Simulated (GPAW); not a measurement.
# WS2 (Tungstenite): what the settings do to the optical spectrum

Aim: to see which settings the spectrum of WS2 (Tungstenite) depends on, and what each costs. The cell comes from an older database entry, whose edges can differ from later determinations, mostly by under a per cent.

Program: GPAW 26.7.0. Level of theory: DFT, LDA, plane-wave PAW (GPAW data sets), scalar-relativistic, RPA, optical limit. Results are calculated unless marked as measured.

Report form: the programs' logs are mostly left out.

The database entry behind the starting cell differs from later determinations by our own check (an axis about 1.4 % long against later determinations), so it need not match the best structure at ambient conditions.

## Step 1: Starting point

The structure is hexagonal, space group P6_3/mmc (No. 194). The conventional cell has a = 3.180 Å, b = 3.180 Å, c = 12.500 Å, α = 90.00°, β = 90.00°, γ = 120.00°. Nearest to W lie 6 S at 2.41 Å. Nearest to S lie 3 W at 2.41 Å. Farther neighbours and most contacts between anions are not listed.

Structure file:

```cif
data_structure
_symmetry_space_group_name_H-M 'P 1'
_symmetry_Int_Tables_number 1
_cell_length_a 3.1800
_cell_length_b 3.1800
_cell_length_c 12.5000
_cell_angle_alpha 90.000
_cell_angle_beta 90.000
_cell_angle_gamma 120.000
_cell_volume 109.47
loop_
_atom_site_label
_atom_site_type_symbol
_atom_site_fract_x
_atom_site_fract_y
_atom_site_fract_z
_atom_site_occupancy
W1 W 0.66667 0.33333 0.75000 1
W2 W 0.33333 0.66667 0.25000 1
S3 S 0.66667 0.33333 0.37500 1
S4 S 0.33333 0.66667 0.87500 1
S5 S 0.66667 0.33333 0.12500 1
S6 S 0.33333 0.66667 0.62500 1
```

## Step 2: Bands for the response

At the fixed density, many empty bands are solved on the mesh of the response, since the spectrum sums over them.

This step: DFT, LDA, plane-wave PAW (GPAW data sets), scalar-relativistic, bands at fixed density (GPAW 26.7.0).

nscf.py

```python
from ase.dft.bandgap import bandgap
from gpaw import GPAW, FermiDirac

calc = GPAW('gs.gpw').fixed_density(kpts={'size': (12, 12, 3), 'gamma': True}, nbands=110, convergence={'bands': 104},
                                    occupations=FermiDirac(0.001), txt='nscf.txt')
print('gap (eV)', bandgap(calc, output=None)[0])
print('direct gap (eV)', bandgap(calc, direct=True, output=None)[0])
print('top band over the Fermi level (eV)', min(calc.get_eigenvalues(kpt=k)[103] for k in range(len(calc.get_ibz_k_points()))) - calc.get_fermi_level())
calc.write('full.gpw', mode='all')
```

Started as:

```bash
> OMP_NUM_THREADS=1 python nscf.py
```

Run time: 14 min. Hardware: 1 thread of Arm Neoverse V1, shared host; peak memory 0.47 GiB.

Read-outs, printed or worked out from the files:

* gap on the k-mesh: 0.9687 eV
* direct gap on the mesh: 1.718 eV

## Step 3: Dielectric function, RPA

Local fields let the induced charge screen the field inside the cell, which as a rule lowers ε, most along directions where the density is uneven.

This step: DFT, LDA, plane-wave PAW (GPAW data sets), scalar-relativistic, RPA, optical limit (GPAW 26.7.0).

df.py

```python
from gpaw.response.df import DielectricFunction

df = DielectricFunction('full.gpw', frequencies={'type': 'nonlinear', 'domega0': 0.03, 'omega2': 8},
                        ecut=50,
                        eta=0.15,
                        nbands=104,
                        txt='df.txt')
for direction in ['x', 'z']:
    df.get_dielectric_function(xc='RPA', direction=direction, filename=f'df_{direction}.csv')
```

Started as:

```bash
> OMP_NUM_THREADS=1 python df.py
```

Elapsed: 1.8 min, on 1 thread; peak memory 0.44 GiB.

Read-outs, printed or worked out from the files:

| Item | Value |
| --- | --- |
| electronic dielectric constant ε∞, mean over x, y and z (by symmetry where fewer were run) | 10.28 |
| main peak of Im epsilon, first axis | 3.335 eV |

Values under the direct gap are tails of Lorentzian lines. Im ε against photon energy; read off at these points:

```tsv
photon energy (eV)	E ∥ x	E ∥ z
0.00	0	0
0.50	0.151	0.0269
1.00	0.390	0.0624
1.50	1.23	0.126
2.00	3.23	0.313
2.50	12.0	1.95
3.00	15.5	3.56
3.34	16.1	2.93
3.50	15.6	2.76
4.00	12.6	2.40
4.50	13.2	2.29
4.61	13.7	2.16
5.00	11.5	2.31
5.50	8.68	2.18
6.00	9.22	2.45
6.50	7.30	2.66
7.00	6.40	2.91
7.50	5.34	3.32
8.00	4.12	3.66
8.50	4.25	4.35
9.00	3.58	5.27
9.50	3.87	6.07
10.00	3.44	5.77
10.50	3.18	5.19
11.00	3.58	5.82
11.50	3.09	7.65
12.00	2.64	5.34
12.50	2.25	3.49
13.00	2.10	2.64
13.50	1.86	2.03
```

The Im ε (E ∥ x) has its highest peak at 3.34 eV. 

## Step 4: Scissors of 0.4 eV

A scissors shift moves all empty bands up rigidly, as a cheap stand-in for the quasiparticle correction.

Edit df.py of step 3 so:

```diff
@@ -6,2 +6,3 @@
                         nbands=104,
+                        eshift=0.4,
                         txt='df.txt')
```

Started as:

```bash
> OMP_NUM_THREADS=1 python df.py
```

Run time: 1.9 min. Hardware: 1 thread; peak memory 0.44 GiB.

This step gave:

| Property | Result |
| --- | --- |
| electronic dielectric constant ε∞, mean over x, y and z (by symmetry where fewer were run) | 9.494 |
| main peak of Im epsilon, first axis | 3.737 eV |

The runs together, line E ∥ x. Table of Im ε, E ∥ x by photon energy; read off at these points:

```tsv
photon energy (eV)	base run	scissors of 0.4 eV
0.00	0	0
0.50	0.151	0.101
1.00	0.390	0.237
1.50	1.23	0.503
2.00	3.23	1.87
2.50	12.0	3.58
3.00	15.5	12.5
3.34	16.1	15.4
3.50	15.6	15.2
3.72	14.3	16.1
4.00	12.6	14.8
4.50	13.2	12.8
4.61	13.7	12.3
5.00	11.5	13.7
5.50	8.68	11.0
6.00	9.22	8.87
6.50	7.30	8.90
7.00	6.40	7.09
7.50	5.34	6.24
8.00	4.12	4.86
8.50	4.25	4.01
9.00	3.58	4.17
9.50	3.87	3.90
10.00	3.44	3.73
10.50	3.18	3.31
11.00	3.58	3.29
11.50	3.09	3.64
12.00	2.64	3.11
12.50	2.25	2.53
13.00	2.10	2.19
13.50	1.86	2.10
```

ε∞ goes from 10.3 to 9.49 and the main peak goes from 3.34 to 3.74 eV, at about the same cost with the bands' step included (this step alone took 1.9 min, against 1.8 min).

## Step 5: Scissors of 0.8 eV

Edit df.py of step 4 so:

```diff
@@ -6,3 +6,3 @@
                         nbands=104,
-                        eshift=0.4,
+                        eshift=0.8,
                         txt='df.txt')
```

Started as:

```bash
> OMP_NUM_THREADS=1 python df.py
```

Run time: 1.8 min. Hardware: 1 thread; peak memory 0.44 GiB.

This step gave:

| Property | Result |
| --- | --- |
| electronic dielectric constant ε∞, mean over x, y and z (by symmetry where fewer were run) | 8.849 |
| main peak of Im epsilon, first axis | 4.132 eV |

The runs together, line E ∥ x. Im ε, E ∥ x against photon energy; read off at these points:

```tsv
photon energy (eV)	base run	scissors of 0.8 eV
0.00	0	0
0.50	0.151	0.0720
1.00	0.390	0.161
1.50	1.23	0.302
2.00	3.23	0.623
2.50	12.0	2.86
3.00	15.5	4.98
3.34	16.1	12.3
3.50	15.6	12.8
4.00	12.6	15.7
4.11	12.8	16.2
4.50	13.2	14.5
4.61	13.7	13.8
5.00	11.5	12.4
5.50	8.68	13.0
6.00	9.22	10.6
6.50	7.30	8.93
7.00	6.40	8.45
7.50	5.34	6.97
8.00	4.12	6.01
8.50	4.25	4.51
9.00	3.58	4.01
9.50	3.87	3.92
10.00	3.44	4.09
10.50	3.18	3.56
11.00	3.58	3.23
11.50	3.09	3.36
12.00	2.64	3.55
12.50	2.25	3.13
13.00	2.10	2.44
13.50	1.86	2.18
```

ε∞ goes from 10.3 to 8.85 and the main peak goes from 3.34 to 4.13 eV, at about the same cost with the bands' step included (this step alone took 1.8 min, against 1.8 min).

## Step 6: Scissors of 1.2 eV

Edit df.py of step 5 so:

```diff
@@ -6,3 +6,3 @@
                         nbands=104,
-                        eshift=0.8,
+                        eshift=1.2,
                         txt='df.txt')
```

Started as:

```bash
> OMP_NUM_THREADS=1 python df.py
```

Elapsed: 1.8 min, on 1 thread; peak memory 0.44 GiB.

This step gave:

| Property | Result |
| --- | --- |
| electronic dielectric constant ε∞, mean over x, y and z (by symmetry where fewer were run) | 8.310 |
| main peak of Im epsilon, first axis | 4.533 eV |

The runs together, line E ∥ x. Table of Im ε, E ∥ x by photon energy; read off at these points:

```tsv
photon energy (eV)	base run	scissors of 1.2 eV
0.00	0	0
0.50	0.151	0.0536
1.00	0.390	0.117
1.50	1.23	0.206
2.00	3.23	0.361
2.50	12.0	0.772
3.00	15.5	3.64
3.34	16.1	4.01
3.50	15.6	7.58
4.00	12.6	13.8
4.50	13.2	16.2
4.61	13.7	16.2
5.00	11.5	13.9
5.50	8.68	12.1
6.00	9.22	12.4
6.50	7.30	9.75
7.00	6.40	9.21
7.50	5.34	8.13
8.00	4.12	6.67
8.50	4.25	5.80
9.00	3.58	4.36
9.50	3.87	4.01
10.00	3.44	3.64
10.50	3.18	4.03
11.00	3.58	3.46
11.50	3.09	3.18
12.00	2.64	3.38
12.50	2.25	3.36
13.00	2.10	3.04
13.50	1.86	2.35
```

ε∞ goes from 10.3 to 8.31 and the main peak goes from 3.34 to 4.53 eV, at about the same cost with the bands' step included (this step alone took 1.8 min, against 1.8 min).

## Step 7: Scissors of 1.6 eV

The gap is opened by hand; the transitions move up and the static response falls.

Edit df.py of step 6 so:

```diff
@@ -6,3 +6,3 @@
                         nbands=104,
-                        eshift=1.2,
+                        eshift=1.6,
                         txt='df.txt')
```

Started as:

```bash
> OMP_NUM_THREADS=1 python df.py
```

The job ended after 1.8 min (1 thread; peak memory 0.44 GiB).

Read-outs, printed or worked out from the files:

| Property | Result |
| --- | --- |
| electronic dielectric constant ε∞, mean over x, y and z (by symmetry where fewer were run) | 7.850 |
| main peak of Im epsilon, first axis | 4.943 eV |

The runs together, line E ∥ x. Im ε, E ∥ x against photon energy; read off at these points:

```tsv
photon energy (eV)	base run	scissors of 1.6 eV
0.00	0	0
0.50	0.151	0.0413
1.00	0.390	0.0884
1.50	1.23	0.150
2.00	3.23	0.244
2.50	12.0	0.421
3.00	15.5	0.983
3.34	16.1	3.27
3.50	15.6	3.63
4.00	12.6	10.4
4.50	13.2	15.1
4.61	13.7	15.7
4.93	12.0	16.3
5.00	11.5	16.2
5.50	8.68	13.0
6.00	9.22	12.5
6.50	7.30	12.2
7.00	6.40	8.95
7.50	5.34	9.44
8.00	4.12	7.79
8.50	4.25	6.53
9.00	3.58	5.68
9.50	3.87	4.25
10.00	3.44	4.09
10.50	3.18	3.50
11.00	3.58	3.93
11.50	3.09	3.49
12.00	2.64	3.15
12.50	2.25	3.47
13.00	2.10	3.19
13.50	1.86	2.83
```

ε∞ goes from 10.3 to 7.85 and the main peak goes from 3.34 to 4.94 eV, at about the same cost with the bands' step included (this step alone took 1.8 min, against 1.8 min).

## Step 8: Scissors of 2 eV

Edit df.py of step 7 so:

```diff
@@ -6,3 +6,3 @@
                         nbands=104,
-                        eshift=1.6,
+                        eshift=2.0,
                         txt='df.txt')
```

Started as:

```bash
> OMP_NUM_THREADS=1 python df.py
```

The job ended after 1.8 min (1 thread; peak memory 0.44 GiB).

This step gave:

| Item | Value |
| --- | --- |
| electronic dielectric constant ε∞, mean over x, y and z (by symmetry where fewer were run) | 7.453 |
| main peak of Im epsilon, first axis | 5.337 eV |

The runs together, line E ∥ x. Table of Im ε, E ∥ x by photon energy; read off at these points:

```tsv
photon energy (eV)	base run	scissors of 2 eV
0.00	0	0
0.50	0.151	0.0326
1.00	0.390	0.0690
1.50	1.23	0.114
2.00	3.23	0.178
2.50	12.0	0.280
3.00	15.5	0.488
3.34	16.1	0.859
3.50	15.6	1.32
4.00	12.6	3.32
4.50	13.2	12.1
4.61	13.7	12.6
5.00	11.5	15.7
5.32	9.52	16.3
5.50	8.68	15.8
6.00	9.22	12.7
6.50	7.30	13.3
7.00	6.40	11.6
7.50	5.34	8.74
8.00	4.12	9.27
8.50	4.25	7.35
9.00	3.58	6.45
9.50	3.87	5.35
10.00	3.44	4.14
10.50	3.18	4.26
11.00	3.58	3.61
11.50	3.09	3.88
12.00	2.64	3.45
12.50	2.25	3.20
13.00	2.10	3.60
13.50	1.86	3.11
```

ε∞ goes from 10.3 to 7.45 and the main peak goes from 3.34 to 5.34 eV, at about the same cost with the bands' step included (this step alone took 1.8 min, against 1.8 min).

## Step 9: Cost and result

Times include the step that made the bands; memory is that of the last step alone.

Times are for 1 thread of Arm Neoverse V1, shared host. The series side by side:

```tsv
no.	run	electronic dielectric constant ε∞, mean over x, y and z (by symmetry where fewer were run)	main peak of Im epsilon, first axis (eV)	time	memory (GiB)
1	dielectric function, RPA	10.28	3.335	16 min	0.44
2	scissors of 0.4 eV	9.494	3.737	16 min	0.44
3	scissors of 0.8 eV	8.849	4.132	16 min	0.44
4	scissors of 1.2 eV	8.310	4.533	16 min	0.44
5	scissors of 1.6 eV	7.850	4.943	16 min	0.44
6	scissors of 2 eV	7.453	5.337	16 min	0.44
```

## Step 10: What came out

```yaml
electronic_dielectric_constant_eps_infinity_mean_over_x_y_and_z_by_symmetry_where_fewer_were_run_rpa: 10.3
main_peak_of_im_epsilon_first_axis: 3.34 eV
```

ε∞ moves most in “scissors of 2 eV” (-28 %), “scissors of 1.6 eV” (-24 %) and “scissors of 1.2 eV” (-19 %). On the mesh the gap is 0.97 eV and the least direct gap 1.72 eV, so on this mesh the band edges lie at different points. Across the runs of step 9 the electronic dielectric constant ε∞, mean over x, y and z (by symmetry where fewer were run) runs from 7.45 (scissors of 2 eV) to 10.3 (dielectric function, RPA). Excitons and phonon-assisted transitions are missing; LDA gaps are as a rule too small, which pulls the onset down and ε∞ up. Spin-orbit coupling is left out although heavy atoms are present. The sum runs over mesh points, so small or evenly spaced maxima can still be ripples of the mesh. In this version of GPAW the matrix elements of the optical limit are incomplete, which can lower ε − 1 by up to a tenth where first-row anions or d states rule, and shift it by more in d metals.

[Machine, clock and banner lines and Python warnings are left out of the logs.]

[Logs are printed without paths, hosts, clocks, repeated set-up lines and the standing remarks that a program may print on its own settings, such as how far it seeks lower states.]

[Hosts, paths, dates, database ids (printed as entryN), source tags and the programs' standing remarks are cut or masked in the printed files.]
